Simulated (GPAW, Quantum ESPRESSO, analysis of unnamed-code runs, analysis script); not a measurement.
Computed results, one entry a study. Some values are withheld and marked by numbers in brackets.

**GaN (F-43m):Cd_Ga, transition levels from a 54-atom cell (GPAW)**

The cell holds 54 atoms: 26 Ga, 27 N and 1 Cd. Cell: a = 9.536 Å, b = 9.536 Å, c = 9.536 Å, α = 60.0°, β = 60.0°, γ = 60.0°. It derives from GaN (space group F-43m). Nearest the centre at fractional (0.333, 0.667, 0.667): Cd35 at 0.03 Å, N34 at 2.11 Å, N18 at 2.12 Å, N30 at 2.12 Å, N36 at 2.13 Å, Ga23 at 3.19 Å, Ga21 at 3.19 Å, Ga51 at 3.19 Å.

| Item | Value |
| --- | --- |
| method | GPAW plane-wave PAW DFT, PBEsol; relaxation of all atoms of a defect supercell (and 4 further levels or steps) |
| program | GPAW 26.7.0 and analysis script |
| settings of one run | k points one point (1/4, 1/4, 1/4), mode pw, nbands 121, convergence density: 1e-05, forces: 0.001, cutoff 550 eV, ecut scale 550, cell from relaxed with Quantum ESPRESSO at this level in an earlier run |
| cost | 4 runs, 41 min in all on 4 MPI ranks of Arm Neoverse V2, shared host (the runs of this entry) |
| notes | What this leaves open: PBEsol makes the gap too small and tends to spread out bound carriers; spin–orbit coupling, which can matter with heavy atoms, is left out; force components of up to 0.13 eV/Å remain in a run at the final settings. |
| gap of the host | 1.77 eV |
| level (0/minus 1) | [1] |
| formation energy at charge 0, Fermi level at the valence top, the exchanged atoms from their elements | 4.17 eV |
| formation energy at charge minus 1, Fermi level at the valence top, the exchanged atoms from their elements | 4.68 eV |

Fill in the bracketed values.

[1] level (0/minus 1) (CdGa26N27 (Cd_Ga)): 0.51 eV above the valence top. With GPAW, Cd_Ga has (0/−1) at 0.51 eV above the valence top, in a gap of 1.77 eV (charges −1 to 0 were run).

[Hosts, paths, dates, database ids (printed as entryN), source tags and the programs' standing remarks are cut or masked in the printed files.]

[This study's Quantum ESPRESSO runs used version 7.5.]
